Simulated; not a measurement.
# Angle-resolved view of the (111) face of fcc Pt (6-atom slab), part 2 of 2

How far below the vacuum do the levels of the (111) face of fcc Pt (6-atom slab) lie, and where along the normal do they sit? Spin–orbit coupling is left out of the bands unless a step names it.

What experiments report for this system:
- Work function, clean Pt(111): 5.77 eV (clean metal surface, literature; Literature value cited from prior work). Quoted in “Low-Energy Electron Reflectivity of Graphene on Copper and other Substrates”, 2013, arxiv:1303.2904.
- Core-level shift, Pt 4f7/2 surface component, magnitude of shift to lower binding energy relative to bulk: 0.41 eV (synchrotron XPS, 125 eV photons; clean Pt(111) single crystal, sharp 1x1 LEED). “Site-dependent charge transfer at the Pt(111)-ZnPc interface and the effect of iodine”, 2014, arxiv:1404.7832.
- Core-level shift, Pt 4f7/2 surface component relative to bulk, surface at lower binding energy (clean surface): 0.35 eV (XPS, 200 eV photons; sputtered, oxygen-treated and annealed single crystal; C 1s shows some adsorbed carbon, so the surface may not be perfectly clean). “Upgrade of the SPECIES beamline at the MAX IV Laboratory”, 2021, pmc:7941297.

DFT, PBEsol, plane-wave PAW, scalar-relativistic; PAW set soft_1.

So far, work function, upper face (eV): step 2 (relaxing the atoms) 5.86.

## 3. Layer-resolved bands, DOS and potential (continued)

Shapes are the site's partial DOS without matrix elements, which overweights lines from ligand s bands. The intensity, Pt L-beta5 by emission energy less the core level's binding energy, zero at the Fermi level; read off at these points:

```
emission energy less the core level's binding energy (eV)  intensity, Pt L-beta5 (% of the unpolarised maximum)
                                                  -11.750                                                  14.3
                                                  -11.500                                                  15.2
                                                  -11.250                                                  16.2
                                                  -11.000                                                  17.2
                                                  -10.750                                                  18.4
                                                  -10.500                                                  19.7
                                                  -10.250                                                  21.1
                                                  -10.000                                                  22.7
                                                   -9.750                                                  24.4
                                                   -9.500                                                  26.2
                                                   -9.250                                                  28.3
                                                   -9.000                                                  30.6
                                                   -8.750                                                  33.1
                                                   -8.500                                                  35.8
                                                   -8.250                                                  38.8
                                                   -8.000                                                  42.0
                                                   -7.750                                                  45.4
                                                   -7.500                                                  49.0
                                                   -7.250                                                  52.8
                                                   -7.000                                                  56.7
                                                   -6.750                                                  60.7
                                                   -6.500                                                  64.8
                                                   -6.250                                                  68.8
                                                   -6.000                                                  72.8
                                                   -5.750                                                  76.6
                                                   -5.500                                                  80.2
                                                   -5.250                                                  83.7
                                                   -5.000                                                  86.9
                                                   -4.750                                                  89.9
                                                   -4.500                                                  92.5
                                                   -4.250                                                  94.8
                                                   -4.000                                                  96.7
                                                   -3.750                                                  98.2
                                                   -3.500                                                  99.3
                                                   -3.250                                                  99.9
                                                   -3.075                                                 100.0
                                                   -3.000                                                 100.0
                                                   -2.750                                                  99.6
                                                   -2.500                                                  98.9
                                                   -2.250                                                  97.6
                                                   -2.000                                                  96.0
                                                   -1.750                                                  93.9
                                                   -1.500                                                  91.4
                                                   -1.250                                                  88.5
                                                   -1.000                                                  85.2
                                                   -0.750                                                  81.5
                                                   -0.500                                                  77.5
                                                   -0.250                                                  73.3
                                                    0.000                                                  68.8
                                                    0.250                                                  64.3
                                                    0.500                                                  59.8
                                                    0.750                                                  55.4
                                                    1.000                                                  51.1
                                                    1.250                                                  47.1
```

Window up to 5.2 eV. Shell moments, by row:

```
element  shell  occupied states an atom  centre of occupied part (eV)  rms width of occupied part (eV)  centre up to the window's top (eV)  rms width up to the window's top (eV)
     Pt     6s                   0.9486                        -5.601                            2.469                               -2.53                                  4.555
     Pt    6p*                   0.1741                        -3.166                            1.871                               1.484                                  3.282
     Pt     5d                    8.876                          -3.2                             1.94                               -2.78                                  2.257
```

Recipe: projected DOS times atomic cross section and asymmetry factor (linear light, 0° from the polarisation), occupied states only, Fermi edge at 300 K, a Lorentzian width of 0.05 eV growing by 0.03 eV per eV of binding energy, and a resolution of 0.35 eV. Each atom is damped by exp[−depth/(λ cos θ)], θ = 30° from the normal, λ from the universal curve. Curves are cut 10 eV under the photon energy, above any shell that the free atom's threshold puts out of reach, or at the lower edge of the window: 11.2 eV at 21.2 eV, 11.9 eV at 40.8 eV, 11.9 eV at 1486.7 eV, 11.9 eV at 2984.3 eV and 11.9 eV at 5950 eV. A star in tables and legends marks shells that hold the states left over by the projection (1.5 % of the filled ones), a stand-in for orbitals that the files don't project on. Matrix elements of the solid and inelastic losses aren't modelled, nor non-dipole terms, which matter above 3 keV.

How the area divides among the shells (%):

```
shell  21.2 eV  40.8 eV  1486.7 eV  2984.3 eV  5950 eV
Pt 6s      0.3      0.0        1.6        2.1      3.9
Pt 5d     99.4     99.9       98.4       97.8     96.0
```

Regions along c: top from 15.9 to 23.3 Å, middle from 11.4 to 15.9 Å.

States with weight above 0.08 nearest the zero at K of the zone, within the window kept, -8.0 to 4.0 eV (levels that the program groups as degenerate share a row):

```
E (eV)  weight, total  weight, top  weight, middle
 -3.00           2.00         0.99            0.02
 -2.93           1.00         0.50            0.01
 -2.92           1.00         0.49            0.01
 -2.04           1.00         0.03            0.94
 -2.02           2.00         0.54            0.93
 -1.65           2.00         0.94            0.12
 -0.57           2.00         0.74            0.53
 -0.42           1.00         0.42            0.16
 -0.25           2.00         0.46            1.08
 -0.18           1.00         0.41            0.18
```

States with weight above 0.08 nearest the zero at Γ of the zone, within the window kept, -8.0 to 4.0 eV (levels that the program groups as degenerate share a row):

```
E (eV)  weight, total  weight, top  weight, middle
 -3.07           2.00         0.93            0.15
 -2.10           1.00         0.32            0.36
 -1.69           2.00         0.21            1.57
 -1.61           2.00         0.75            0.50
 -1.27           2.00         0.85            0.30
 -0.78           2.00         0.60            0.80
 -0.23           2.00         0.95            0.10
 -0.07           1.00         0.46            0.07
  0.02           2.00         0.67            0.67
  0.39           1.00         0.43            0.14
```

States with weight above 0.08 nearest the zero at M of the zone, within the window kept, -8.0 to 4.0 eV (levels that the program groups as degenerate share a row):

```
E (eV)  weight, total  weight, top  weight, middle
 -0.49           1.00         0.36            0.28
 -0.48           1.00         0.46            0.08
 -0.05           1.00         0.28            0.43
 -0.02           1.00         0.32            0.35
  0.04           1.00         0.09            0.81
  0.12           1.00         0.29            0.41
  0.23           1.00         0.41            0.18
  0.36           1.00         0.24            0.53
  0.56           1.00         0.35            0.29
  0.59           1.00         0.50            0.00
```

The largest force component on a free atom is 0.040 eV/Å, a little over the usual target of 0.03 eV/Å. At the Fermi level the DOS is 11.83 states/eV a cell, and on the broadened curves Pt 5d holds 95 % of the total there.

## 4. Z+1 stand-in on atom 1

System of this step: Pt23Au. The cell holds 24 atoms: 1 Au and 23 Pt. Its edges and angles: a = 5.546 Å, b = 5.546 Å, c = 27.321 Å, α = 90.0°, β = 90.0°, γ = 60.0°. It derives from Pt. Regions: L1, 4 atoms (1 Au and 3 Pt); L2, 4 atoms (4 Pt); L3, 4 atoms (4 Pt); mid, 4 atoms (4 Pt); rest, 8 atoms (8 Pt). Vacuum lies along c.

An atom with a screened core hole acts much like the next element, so total energies with that element on different sites give core-level shifts. The cell is repeated 2×2×1 to part the stand-in from its images.

Input file input.yaml:

```yaml
crystal:
  lattice:
    - [5.5462627489, 1.0e-10, 0.0]
    - [2.7731313744, 4.8032044367, 0.0]
    - [0.0, 0.0, 27.3212614285]
  atoms:
    - { symbol: Au, position: [0.0, 0.0, 0.7068896265] }
    - { symbol: Pt, position: [0.0, 0.5, 0.7068896265] }
    - { symbol: Pt, position: [0.5, 0.0, 0.7068896265] }
    - { symbol: Pt, position: [0.5, 0.5, 0.7068896265] }
    - { symbol: Pt, position: [0.1666666667, 0.1666666667, 0.6235990271] }
    - { symbol: Pt, position: [0.1666666667, 0.6666666667, 0.6235990271] }
    - { symbol: Pt, position: [0.6666666667, 0.1666666667, 0.6235990271] }
    - { symbol: Pt, position: [0.6666666667, 0.6666666667, 0.6235990271] }
    - { symbol: Pt, position: [0.3333333333, 0.3333333333, 0.54143755] }
    - { symbol: Pt, position: [0.3333333333, 0.8333333333, 0.54143755] }
    - { symbol: Pt, position: [0.8333333333, 0.3333333333, 0.54143755] }
    - { symbol: Pt, position: [0.8333333333, 0.8333333333, 0.54143755] }
    - { symbol: Pt, position: [0.0, 0.0, 0.45856245] }
    - { symbol: Pt, position: [0.0, 0.5, 0.45856245] }
    - { symbol: Pt, position: [0.5, 0.0, 0.45856245] }
    - { symbol: Pt, position: [0.5, 0.5, 0.45856245] }
    - { symbol: Pt, position: [0.1666666667, 0.1666666667, 0.3764009729] }
    - { symbol: Pt, position: [0.1666666667, 0.6666666667, 0.3764009729] }
    - { symbol: Pt, position: [0.6666666667, 0.1666666667, 0.3764009729] }
    - { symbol: Pt, position: [0.6666666667, 0.6666666667, 0.3764009729] }
    - { symbol: Pt, position: [0.3333333333, 0.3333333333, 0.2931103735] }
    - { symbol: Pt, position: [0.3333333333, 0.8333333333, 0.2931103735] }
    - { symbol: Pt, position: [0.8333333333, 0.3333333333, 0.2931103735] }
    - { symbol: Pt, position: [0.8333333333, 0.8333333333, 0.2931103735] }
kpoints:
  mp_grid: { grid: [12, 12, 1] }
scf:
  occupations: { method: fermi_dirac, width: 0.05 }
  n_extra_bands: 10
hamiltonian:
  xc: pbesol
  pseudopotentials: { kind: paw, paw: { folder: soft_1 }, xc_functional: pbe }
output:
  forces: true
  write_potential: true
  volumetric_format: []
efield:
  axis: 3
  dipole_correction: true
```

On the command line:

```sh
> dft run input.yaml --threads 8 --pin off --max-ram 22528MiB --backend cpu --events-out ev --progress --plain --runs-dir out
```

Elapsed: 2.1 min, on 8 threads of Arm Neoverse V1, shared host; peak memory 7.2 GiB; 17 min of CPU time.

Numbers from this step:

- free energy: -297866.8230 eV
- energy at zero smearing: -297866.6320 eV
- smearing term TS: 0.3819 eV
- Fermi energy: 8.601 eV
- symmetry operations: 6

## 5. Z+1 stand-in on atom 5

System of this step: Pt23Au. The cell holds 24 atoms: 23 Pt and 1 Au. Its edges and angles: a = 5.546 Å, b = 5.546 Å, c = 27.321 Å, α = 90.0°, β = 90.0°, γ = 60.0°. It derives from Pt. Regions: L1, 4 atoms (4 Pt); L2, 4 atoms (1 Au and 3 Pt); L3, 4 atoms (4 Pt); mid, 4 atoms (4 Pt); rest, 8 atoms (8 Pt). Vacuum lies along c.

The same swap on atom 5.

Edit input.yaml of step 4 so:

```diff
@@ -6,3 +6,3 @@
   atoms:
-    - { symbol: Au, position: [0.0, 0.0, 0.7068896265] }
+    - { symbol: Pt, position: [0.0, 0.0, 0.7068896265] }
     - { symbol: Pt, position: [0.0, 0.5, 0.7068896265] }
@@ -10,3 +10,3 @@
     - { symbol: Pt, position: [0.5, 0.5, 0.7068896265] }
-    - { symbol: Pt, position: [0.1666666667, 0.1666666667, 0.6235990271] }
+    - { symbol: Au, position: [0.1666666667, 0.1666666667, 0.6235990271] }
     - { symbol: Pt, position: [0.1666666667, 0.6666666667, 0.6235990271] }
```

Wall time 2.1 min (8 threads); peak memory 7.1 GiB; 17 min of CPU time.

This step gave:

```
free energy             : -297866.5287 eV
energy at zero smearing : -297866.3458 eV
smearing term TS        : 0.3659 eV
Fermi energy            : 8.568 eV
```

## 6. Z+1 stand-in on atom 9

System of this step: Pt23Au. The cell holds 24 atoms: 23 Pt and 1 Au. Cell: a = 5.546 Å, b = 5.546 Å, c = 27.321 Å, α = 90.0°, β = 90.0°, γ = 60.0°. It derives from Pt. Regions: L1, 4 atoms (4 Pt); L2, 4 atoms (4 Pt); L3, 4 atoms (1 Au and 3 Pt); mid, 4 atoms (4 Pt); rest, 8 atoms (8 Pt). Vacuum lies along c.

The same swap on atom 9.

Edit input.yaml of step 5 so:

```diff
@@ -10,3 +10,3 @@
     - { symbol: Pt, position: [0.5, 0.5, 0.7068896265] }
-    - { symbol: Au, position: [0.1666666667, 0.1666666667, 0.6235990271] }
+    - { symbol: Pt, position: [0.1666666667, 0.1666666667, 0.6235990271] }
     - { symbol: Pt, position: [0.1666666667, 0.6666666667, 0.6235990271] }
@@ -14,3 +14,3 @@
     - { symbol: Pt, position: [0.6666666667, 0.6666666667, 0.6235990271] }
-    - { symbol: Pt, position: [0.3333333333, 0.3333333333, 0.54143755] }
+    - { symbol: Au, position: [0.3333333333, 0.3333333333, 0.54143755] }
     - { symbol: Pt, position: [0.3333333333, 0.8333333333, 0.54143755] }
```

Wall time 2.1 min (8 threads); peak memory 7.2 GiB; 17 min of CPU time.

Numbers from this step:

```
free energy             : -297866.4324 eV
energy at zero smearing : -297866.2540 eV
smearing term TS        : 0.3568 eV
Fermi energy            : 8.567 eV
```

## 7. Z+1 stand-in on atom 13

System of this step: Pt23Au. The cell holds 24 atoms: 23 Pt and 1 Au. Its edges and angles: a = 5.546 Å, b = 5.546 Å, c = 27.321 Å, α = 90.0°, β = 90.0°, γ = 60.0°. It derives from Pt. Regions: L1, 4 atoms (4 Pt); L2, 4 atoms (4 Pt); L3, 4 atoms (4 Pt); mid, 4 atoms (1 Au and 3 Pt); rest, 8 atoms (8 Pt). Vacuum lies along c.

The same swap on atom 13.

Edit input.yaml of step 6 so:

```diff
@@ -14,3 +14,3 @@
     - { symbol: Pt, position: [0.6666666667, 0.6666666667, 0.6235990271] }
-    - { symbol: Au, position: [0.3333333333, 0.3333333333, 0.54143755] }
+    - { symbol: Pt, position: [0.3333333333, 0.3333333333, 0.54143755] }
     - { symbol: Pt, position: [0.3333333333, 0.8333333333, 0.54143755] }
@@ -18,3 +18,3 @@
     - { symbol: Pt, position: [0.8333333333, 0.8333333333, 0.54143755] }
-    - { symbol: Pt, position: [0.0, 0.0, 0.45856245] }
+    - { symbol: Au, position: [0.0, 0.0, 0.45856245] }
     - { symbol: Pt, position: [0.0, 0.5, 0.45856245] }
```

Run time: 1.9 min. Hardware: 8 threads; peak memory 7.2 GiB; 15 min of CPU time.

## 8. Shifts from the Z+1 runs

An atom with a screened core hole acts like the next element, so the difference of two such total energies is the shift between the two sites; positive is more bound. Shifts count from the last listed atom of each element.

```
atom   region  replaced by  shell meant  free energy (eV)  shift (eV)
 Pt1  layer 1           Au           4f       -297866.823       -0.39
 Pt5  layer 2           Au           4f       -297866.529       -0.10
 Pt9  layer 3           Au           4f       -297866.432       -0.00
Pt13   middle           Au           4f       -297866.432       +0.00
```

The stand-in's nearest image is 5.5 Å away. The method gives no absolute levels and the same shift for every shell of an atom. Sites with equal energies can be equivalent by symmetry.

## 9. What came out

* work function: 5.83 eV
* states held at the top: -0.23 eV at Γ (48 % on each face); 0.59 eV at M (50 % on each face); 0.60 eV at M (48 % on each face); -2.92 eV at K (49 % on each face)
* Pt 5d centre of the filled part above −10 eV, from the plotted curve, layer 3: -3.41 eV
* Pt 5d centre of the filled part above −10 eV, from the plotted curve, middle: -3.41 eV
* Pt 5d centre of the filled part above −10 eV, from the plotted curve, layer 1: -2.71 eV
* Pt core shifts among the listed atoms, from the last listed one: -0.39 to +0.00 eV

The Fermi level of the (111) face of fcc Pt (6-atom slab) lies 5.83 eV below the vacuum. 6 levels of weight over 0.3 between −3.0 and 3.0 eV at the labelled points keep to the outer layers (over 36 % in the top region, under 6 % in the middle), as surface states do (in so thin a slab a quantum-well level with a node in the middle can look the same); of these the nearest to the zero is at -0.23 eV (Γ). Core shifts by the Z+1 route: Pt -0.39 to +0.00 eV. Among the sites run, the most bound Pt 4f level is that of Pt13 (middle), tied with Pt9, bonded to 12 Pt; the least bound, 0.39 eV shallower, that of Pt1 (layer 1), bonded to 9 Pt. At 21.2 eV the valence spectrum has its highest listed peaks within 10.8 eV at 0.3 eV (Pt 5d), 1.4 eV (Pt 5d), 2.0 eV (Pt 5d), 3.5 eV (Pt 5d) and 5.7 eV (Pt 5d). At 1486.7 eV the valence spectrum has its highest listed peaks within 11.5 eV at 0.3 eV (Pt 5d), 1.4 eV (Pt 5d), 2.0 eV (Pt 5d), 3.5 eV (Pt 5d) and 5.8 eV (Pt 5d). The shell named is the one with most of the intensity, cross sections included, not always the one with most states there. Against experiment, the work function is 5.83 eV here and 5.77 eV measured (quoted in “Low-Energy Electron Reflectivity of Graphene on Copper and other Substrates”, 2013, arxiv:1303.2904), 0.06 eV higher in the calculation. Small or evenly spaced maxima in the DOS and spectra can be ripples of the k-mesh or the slab's few quantum-well levels. Spin–orbit coupling is left out, which matters for the heavy atoms here. The slab's own atoms span 11.3 Å, so bulk bands appear as a few quantum-well levels, and states of the two faces can mix.

[Logs are printed without paths, hosts, clocks, repeated set-up lines and the standing remarks that a program may print on its own settings, such as how far it seeks lower states.]

[Hosts, paths, dates, database ids (printed as entryN), source tags and the programs' standing remarks are cut or masked in the printed files.]

[Maps of the electrostatic potential energy from the program leave out the sawtooth potential of an applied field or a dipole correction, so their vacuum need not be flat; work functions include it.]
